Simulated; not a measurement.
# Preparing Ta2Cd2O7 (Fd-3m) as a host crystal, part 2 of 4

Before any defect goes in: Ta2Cd2O7 (Fd-3m) at rest, and how it screens a charge.

Plane-wave PAW DFT, r2SCAN; relaxation of the host's cell and atoms; PAW set soft_1 (the session's first sound run).

So far: The starting structure; Host cell relaxation.

### Step 3. Dielectric tensors of the host

The response to a uniform electric field gives the electronic dielectric tensor.

This step: plane-wave PAW DFPT, PBEsol; dielectric tensors, Born charges and zone-centre modes of the host; PAW set soft_1.

The input, eps/input.yaml:

```yaml
crystal:
  lattice:
    - [0.0, 5.1953687536, 5.1953687536]
    - [5.1953687536, 0.0, 5.1953687536]
    - [5.1953687536, 5.1953687536, 0.0]
  atoms:
    - { symbol: Ta, position: [0.625, 0.625, 0.625] }
    - { symbol: Ta, position: [0.125, 0.625, 0.625] }
    - { symbol: Ta, position: [0.625, 0.625, 0.125] }
    - { symbol: Ta, position: [0.625, 0.125, 0.625] }
    - { symbol: Cd, position: [0.125, 0.125, 0.125] }
    - { symbol: Cd, position: [0.625, 0.125, 0.125] }
    - { symbol: Cd, position: [0.125, 0.125, 0.625] }
    - { symbol: Cd, position: [0.125, 0.625, 0.125] }
    - { symbol: O, position: [0.5571375049, 0.5571375049, 0.9428624951] }
    - { symbol: O, position: [0.3071375049, 0.3071375049, 0.6928624951] }
    - { symbol: O, position: [0.9428624951, 0.5571375049, 0.9428624951] }
    - { symbol: O, position: [0.9428624951, 0.5571375049, 0.5571375049] }
    - { symbol: O, position: [0.5571375049, 0.9428624951, 0.9428624951] }
    - { symbol: O, position: [0.5571375049, 0.9428624951, 0.5571375049] }
    - { symbol: O, position: [0.3071375049, 0.6928624951, 0.3071375049] }
    - { symbol: O, position: [0.6928624951, 0.3071375049, 0.6928624951] }
    - { symbol: O, position: [0.25, 0.25, 0.25] }
    - { symbol: O, position: [0.0, 0.0, 0.0] }
    - { symbol: O, position: [0.9428624951, 0.9428624951, 0.5571375049] }
    - { symbol: O, position: [0.6928624951, 0.3071375049, 0.3071375049] }
    - { symbol: O, position: [0.3071375049, 0.6928624951, 0.6928624951] }
    - { symbol: O, position: [0.6928624951, 0.6928624951, 0.3071375049] }
basis:
  ecutwfc: 420
hamiltonian:
  xc: pbesol
  pseudopotentials: { kind: paw, paw: { folder: soft_1 }, xc_functional: pbe }
kpoints:
  mp_grid: { grid: [4, 4, 4] }
scf:
  occupations: { method: fixed }
  max_iter: 100
phonons:
  method: dfpt
  dielectric: true
  rigid_motions: translations
```

On the command line:

```sh
> dft run input.yaml --threads 8 --pin off --max-ram 15073MiB --backend cpu --events-out ev --progress --plain --runs-dir out
```

Numbers of over 12 decimals in the logs are rounded to 6 here.

The program printed:

```text
[...]
Crystal: 22 atoms, lattice volume = 280.465 Å³
Basis set: ecut = 420 eV, 5577 PW (Γ), exchange–correlation on 120×120×120 points (8 copies of the dense FFT grid, shifted against one another)
Bands: 130, of which v1, the nominal top of the filled ones, is band 108 counted from 1 (107 counted from 0)
Symmetry: 48 space group operations
k-points: 36 of 64 (irreducible under 1 space group operation, time reversal used)
[...]
SCF iter   1: F=—  HF=-79836.873643 eV  |F-HF|=—  |Δ(HF+E_count)|=         —  Δρ=7.82e-2  dr2=1.46e1  ethr=3.10e-3  ⟨swp⟩=4.0  Hψ=13742  notcnv=0  defer=588
[...]
SCF iter  13: F=-79832.590694 eV  HF=-79832.590694 eV  |F-HF|=1.46e-11  |Δ(HF+E_count)|=  1.46e-11  Δρ=5.83e-8  dr2=1.12e-11  ethr=1.00e-12  ⟨swp⟩=13.3  Hψ=25186  notcnv=0
SCF 1 converged in 13 iterations: F = -79832.590694 eV  dr2 = 1.12e-11
[...]
NSCF: frozen V_eff on 2 k-points
[...]
DFPT response loops at q = (0, 0, 0) (fractional): preconditioner auto → Resta (q_TF=auto, 2.612 Å⁻¹)  ε∞=5.4 (no band partly filled); β = 1.00, the filter's whole step (`scf.mixing.beta` (0.50) is not read by the response loops at its default; [...]
DFPT response loops at Γ: preconditioner auto → Resta (q_TF=auto, 2.612 Å⁻¹)  ε∞=5.4 (no band partly filled); β = 1.00, the filter's whole step (`scf.mixing.beta` (0.50) is not read by the response loops at its default; [...]
── the response to a field inside a basis, on 6×6×6 k-points: an SCF that follows is theirs, and a resumed run solves both again ──
Bands: 109, of which v1, the nominal top of the filled ones, is band 108 counted from 1 (107 counted from 0)
k-points: 28 of 216 (irreducible under 12 space group operations)
[...]
Eigensolver: Dense (28 Hₖ)
SCF iter   1: F=—  HF=-79831.271209 eV  |F-HF|=—  |Δ(HF+E_count)|=         —  Δρ=6.85e-4  dr2=5.00e-4  ethr=1.00e-1
[...]
SCF iter   6: F=-79831.271222 eV  HF=-79831.271221 eV  |F-HF|=1.66e-8  |Δ(HF+E_count)|=   5.12e-7  Δρ=4.40e-6  dr2=6.76e-8  ethr=3.78e-10
SCF 1 converged in 6 iterations: F = -79831.271222 eV  dr2 = 6.76e-8
[...]
SCF converged after 13 iterations
Free energy (F): -79832.590694 eV
[...]
Internal energy: -79832.590694 eV  (E = F + TS)
E sigma→0 (E₀):  -79832.590694 eV
Fermi energy:    9.295145 eV
[...]
--- Band table (eV; the first three rows and the last of 36) ---
[...]
[... further k-points left out ...]
--- Phonons (Γ-DFPT): 5 representative perturbations + reference (Σ response iterations 31) ---
  k mesh reduced under 1 symmetry operation, with k and −k counted as one. Each operation leaves every solved perturbation unchanged. A smaller set is not considered because the run solves the response to a homogeneous field
  ASR residual: 2.925e-5 → 0.000e0 eV/Å²; symmetrization residual: 1.779e-6 eV/Å²
  ASR residual per site (eV/Å²): 5.99e-6 5.99e-6 5.99e-6 5.99e-6 9.57e-6 9.57e-6 9.57e-6 9.57e-6 1.77e-5 1.77e-5 1.77e-5 1.77e-5 1.77e-5 1.77e-5 1.77e-5 1.77e-5 2.93e-5 2.93e-5 1.77e-5 1.77e-5 1.77e-5 1.77e-5
  Γ frequencies (cm⁻¹): 0.00 0.00 0.00 36.45 36.45 36.45 51.18 51.18 51.18 57.36 57.36 57.36 59.08 59.08 72.86 72.86 72.86 121.30 121.30 121.50 121.50 121.50 187.50 203.26 203.26 203.26 206.00 206.00 206.00 221.23 221.23 221.23 251.55 275.43 275.43 275.43 [...]
  ε∞ (high-frequency dielectric tensor):
        5.821099     0.000000    -0.000000
        0.000000     5.821099     0.000000
       -0.000000     0.000000     5.821099
  ε⁰ (static dielectric tensor: ions relaxed, cell fixed):
      167.028854    -0.000000     0.000000
       -0.000000   167.028854     0.000000
        0.000000     0.000000   167.028854
  ε⁰ − ε∞ (ionic part):
      161.207755    -0.000000     0.000000
       -0.000000   161.207755     0.000000
        0.000000     0.000000   161.207755
  softest optical mode at Γ: 36.45 cm⁻¹; the repairs (sum rule, projections) moved no ω² at Γ by more than (1.58 cm⁻¹)²
  Born effective charges Z* (e; rows j = field, columns β = displacement):
    site 0:
         8.00369    0.36198    0.36198
         0.36198    8.00369    0.36198
         0.36198    0.36198    8.00369
    site 1:
         8.00369   -0.36198   -0.36198
        -0.36198    8.00369    0.36198
        -0.36198    0.36198    8.00369
    site 2:
         8.00369    0.36198   -0.36198
         0.36198    8.00369   -0.36198
        -0.36198   -0.36198    8.00369
    site 3:
         8.00369   -0.36198    0.36198
        -0.36198    8.00369   -0.36198
         0.36198   -0.36198    8.00369
    site 4:
         2.57296    0.02484    0.02484
         0.02484    2.57296    0.02484
         0.02484    0.02484    2.57296
    site 5:
         2.57296   -0.02484   -0.02484
        -0.02484    2.57296    0.02484
        -0.02484    0.02484    2.57296
    site 6:
         2.57296    0.02484   -0.02484
         0.02484    2.57296   -0.02484
        -0.02484   -0.02484    2.57296
    site 7:
         2.57296   -0.02484    0.02484
        -0.02484    2.57296   -0.02484
         0.02484   -0.02484    2.57296
    site 8:
        -3.66264   -2.15764   -0.00000
        -2.15764   -3.66264   -0.00000
         0.00000   -0.00000   -2.28513
    site 9:
        -3.66264    2.15764    0.00000
         2.15764   -3.66264    0.00000
         0.00000   -0.00000   -2.28513
    site 10:
        -3.66264    0.00000    2.15764
[...]
site 11:
[...]
site 12:
[...]
site 13:
[...]
site 14:
[...]
site 15:
[...]
site 16:
[...]
site 17:
[...]
site 18:
[...]
site 19:
[...]
site 20:
[...]
site 21:
[...]
Z* charge neutrality: 1.357e-2 e pre-enforcement
  solved inside a basis spanned on kpoints, on 6×6×6 k-points, taken by the longest dipole's decay: ε∞ is read to err by 2.3e-2, Z* by 1.2e-1 e (field_mesh: kpoints solves on kpoints); Z* is corrected for what the basis lacks
  optical modes at Γ without the LO–TO term, one row a degenerate level:
      ω (cm⁻¹)  modes    IR ((D/Å)²/amu)
[...]
optical modes at Γ + LO–TO along q̂ = [1.0000, 0.0000, 0.0000]:
      ω (cm⁻¹)  modes    IR ((D/Å)²/amu)
[...]
optical modes at Γ + LO–TO along q̂ = [0.0000, 1.0000, 0.0000]:
      ω (cm⁻¹)  modes    IR ((D/Å)²/amu)
[...]
optical modes at Γ + LO–TO along q̂ = [0.0000, 0.0000, 1.0000]:
      ω (cm⁻¹)  modes    IR ((D/Å)²/amu)
[...]
343.84      1             0.0000
        379.90      1             1.9492
        385.91      2            10.7952
        386.18      2             0.0000
        434.96      1            23.1600
        439.78      3             0.0000
        492.19      1             0.0000
        538.83      2           179.9472
        605.32      3             0.0000
        668.03      3             0.0000
        735.96      1           257.8824
        905.17      3             0.0000
```

Run time: 5.3 min. Hardware: 8 threads of Arm Neoverse V1, shared host; peak memory 6.8 GiB; 38 min of CPU time.

In the SCF lines HF is the Harris–Foulkes energy and dr2 the Hartree energy of the density residual, in eV; the loop may stop once dr2 is under the threshold and the program's other checks hold. Hψ counts applications of the Hamiltonian.

Electronic dielectric tensor:

```
5.82 0.00 0.00
0.00 5.82 0.00
0.00 0.00 5.82
```

Static dielectric tensor:

```
167.0   0.0   0.0
  0.0 167.0   0.0
  0.0   0.0 167.0
```

The electronic dielectric tensor is isotropic, 5.82. The static dielectric tensor is isotropic, 167.0.

### Step 4. Primitive cell on a dense mesh

A dense mesh gives the host's converged energy, against which the supercell's sampling is tested.

This step: plane-wave PAW DFT, r2SCAN; single point of the host's primitive cell on a dense mesh; PAW set soft_1.

dense/input.yaml, as its differences from eps/input.yaml of step 3:

```diff
@@ -29,14 +29,11 @@
 basis:
-  ecutwfc: 420
+  ecutwfc: 500
+  xc_grid: 2
 hamiltonian:
-  xc: pbesol
-  pseudopotentials: { kind: paw, paw: { folder: soft_1 }, xc_functional: pbe }
+  xc: r2scan
+  pseudopotentials: { kind: paw, paw: { folder: soft_1 } }
 kpoints:
-  mp_grid: { grid: [4, 4, 4] }
+  mp_grid: { grid: [5, 5, 5] }
 scf:
-  occupations: { method: fixed }
-  max_iter: 100
-phonons:
-  method: dfpt
-  dielectric: true
-  rigid_motions: translations
+  occupations: { method: fermi_dirac, width: 0.01 }
+  max_iter: 80
```

The program printed:

```text
[...]
Crystal: 22 atoms, lattice volume = 280.465 Å³
Basis set: ecut = 500 eV, 7119 PW (Γ), exchange–correlation on 108×108×108 points (8 copies of the dense FFT grid, shifted against one another)
Bands: 130, of which v1, the nominal top of the filled ones, is band 108 counted from 1 (107 counted from 0)
Symmetry: 48 space group operations
[...]
k-points: 10 of 125
[...]
SCF iter   1: F=—  HF=-80835.635620 eV  |F-HF|=—  |Δ(HF+E_count)|=         —  Δρ=8.56e-2  dr2=1.85e1  dr2_τ=1.64e0  ethr=3.10e-3  ⟨swp⟩=5.0  Hψ=4198  notcnv=0  defer=42
[...]
SCF iter   3: F=—  HF=-80832.633932 eV  |F-HF|=—  |Δ(HF+E_count)|=   2.07e-1  Δρ=1.47e-2  dr2=5.37e-1  dr2_τ=3.94e-2  ethr=1.50e-3  ⟨swp⟩=3.8  Hψ=2238  notcnv=0  defer=95
automatic band count: iteration 3 solves 125 bands in place of 130: the levels show a gap, and the empty bands left out lie too high to hold charge; the band table lists the bands solved (type scf.n_extra_bands for more)
SCF iter   4: F=—  HF=-80832.660213 eV  |F-HF|=—  |Δ(HF+E_count)|=   2.63e-2  Δρ=5.35e-3  dr2=7.47e-2  dr2_τ=1.34e-2  ethr=2.49e-4  ⟨swp⟩=2.1  Hψ=2267  notcnv=0  defer=100
[...]
SCF iter  10: F=-80832.656161 eV  HF=-80832.656161 eV  |F-HF|=3.54e-8  |Δ(HF+E_count)|=   9.65e-8  Δρ=5.65e-6  dr2=7.61e-8  dr2_τ=3.17e-9  ethr=1.30e-10  ⟨swp⟩=2.0  Hψ=2370  notcnv=0
SCF 1 converged in 10 iterations: F = -80832.656161 eV  dr2 = 7.61e-8
[...]
SCF converged after 10 iterations
Free energy (F): -80832.656161 eV
[...]
Internal energy: -80832.656161 eV  (E = F + TS)
E sigma→0 (E₀):  -80832.656161 eV
Fermi energy:    10.480720 eV
[...]
```

Elapsed: 6.6 s, on 8 threads; peak memory 2.2 GiB.

### Step 5. Self-consistent run

This step: plane-wave PAW DFT, r2SCAN; single point of the defect-free supercell, a test of its k-points; PAW set soft_1.

The input, pristine.sampling/input.yaml:

```yaml
crystal:
  lattice:
    - [0.0, 5.1953687536, 5.1953687536]
    - [5.1953687536, 0.0, 5.1953687536]
    - [5.1953687536, 5.1953687536, 0.0]
  atoms:
    - { symbol: Ta, position: [0.625, 0.625, 0.625] }
    - { symbol: Ta, position: [0.125, 0.625, 0.625] }
    - { symbol: Ta, position: [0.625, 0.625, 0.125] }
    - { symbol: Ta, position: [0.625, 0.125, 0.625] }
    - { symbol: Cd, position: [0.125, 0.125, 0.125] }
    - { symbol: Cd, position: [0.625, 0.125, 0.125] }
    - { symbol: Cd, position: [0.125, 0.125, 0.625] }
    - { symbol: Cd, position: [0.125, 0.625, 0.125] }
    - { symbol: O, position: [0.5571375049, 0.5571375049, 0.9428624951] }
    - { symbol: O, position: [0.3071375049, 0.3071375049, 0.6928624951] }
    - { symbol: O, position: [0.9428624951, 0.5571375049, 0.9428624951] }
    - { symbol: O, position: [0.9428624951, 0.5571375049, 0.5571375049] }
    - { symbol: O, position: [0.5571375049, 0.9428624951, 0.9428624951] }
    - { symbol: O, position: [0.5571375049, 0.9428624951, 0.5571375049] }
    - { symbol: O, position: [0.3071375049, 0.6928624951, 0.3071375049] }
    - { symbol: O, position: [0.6928624951, 0.3071375049, 0.6928624951] }
    - { symbol: O, position: [0.25, 0.25, 0.25] }
    - { symbol: O, position: [0.0, 0.0, 0.0] }
    - { symbol: O, position: [0.9428624951, 0.9428624951, 0.5571375049] }
    - { symbol: O, position: [0.6928624951, 0.3071375049, 0.3071375049] }
    - { symbol: O, position: [0.3071375049, 0.6928624951, 0.6928624951] }
    - { symbol: O, position: [0.6928624951, 0.6928624951, 0.3071375049] }
basis:
  ecutwfc: 500
  xc_grid: 2
hamiltonian:
  xc: r2scan
  pseudopotentials: { kind: paw, paw: { folder: soft_1 } }
kpoints:
  mp_grid: { grid: [1, 1, 1], shift: [0.25, 0.25, 0.25] }
scf:
  occupations: { method: fermi_dirac, width: 0.01 }
  max_iter: 80
```

The program printed:

```text
[...]
Crystal: 22 atoms, lattice volume = 280.465 Å³
Basis set: ecut = 500 eV, 7119 PW (Γ), exchange–correlation on 108×108×108 points (8 copies of the dense FFT grid, shifted against one another)
Bands: 130, of which v1, the nominal top of the filled ones, is band 108 counted from 1 (107 counted from 0)
Symmetry: 12 space group operations
k-points: 1
[...]
SCF iter   1: F=—  HF=-80834.563871 eV  |F-HF|=—  |Δ(HF+E_count)|=         —  Δρ=8.65e-2  dr2=1.86e1  dr2_τ=1.68e0  ethr=3.10e-3  ⟨swp⟩=5.0  Hψ=419  notcnv=0  defer=5
[...]
SCF iter  11: F=-80831.617701 eV  HF=-80831.617701 eV  |F-HF|=1.27e-8  |Δ(HF+E_count)|=   8.62e-8  Δρ=4.86e-6  dr2=6.16e-8  dr2_τ=3.57e-9  ethr=1.30e-10  ⟨swp⟩=3.0  Hψ=246  notcnv=0
SCF 1 converged in 11 iterations: F = -80831.617701 eV  dr2 = 6.16e-8
[...]
SCF converged after 11 iterations
Free energy (F): -80831.617701 eV
[...]
Internal energy: -80831.617701 eV  (E = F + TS)
E sigma→0 (E₀):  -80831.617701 eV
Fermi energy:    10.703688 eV
[...]
```

Elapsed: 1.6 s, on 8 threads; peak memory 0.71 GiB.

Numbers from this step:

| Property | Result |
| --- | --- |
| energy over dense mesh | 0.04720 eV/atom |

(Continued in part 3 of 4.)

[Logs are printed without paths, hosts, clocks, repeated set-up lines and the standing remarks that a program may print on its own settings, such as how far it seeks lower states.]

[Hosts, paths, dates, database ids (printed as entryN), source tags and the programs' standing remarks are cut or masked in the printed files.]

[Runs of the host that timed out are not shown.]

[For some hosts the program warned that the k-mesh of the response run may be too coarse for force constants and the static dielectric constant; such warnings are not always shown.]
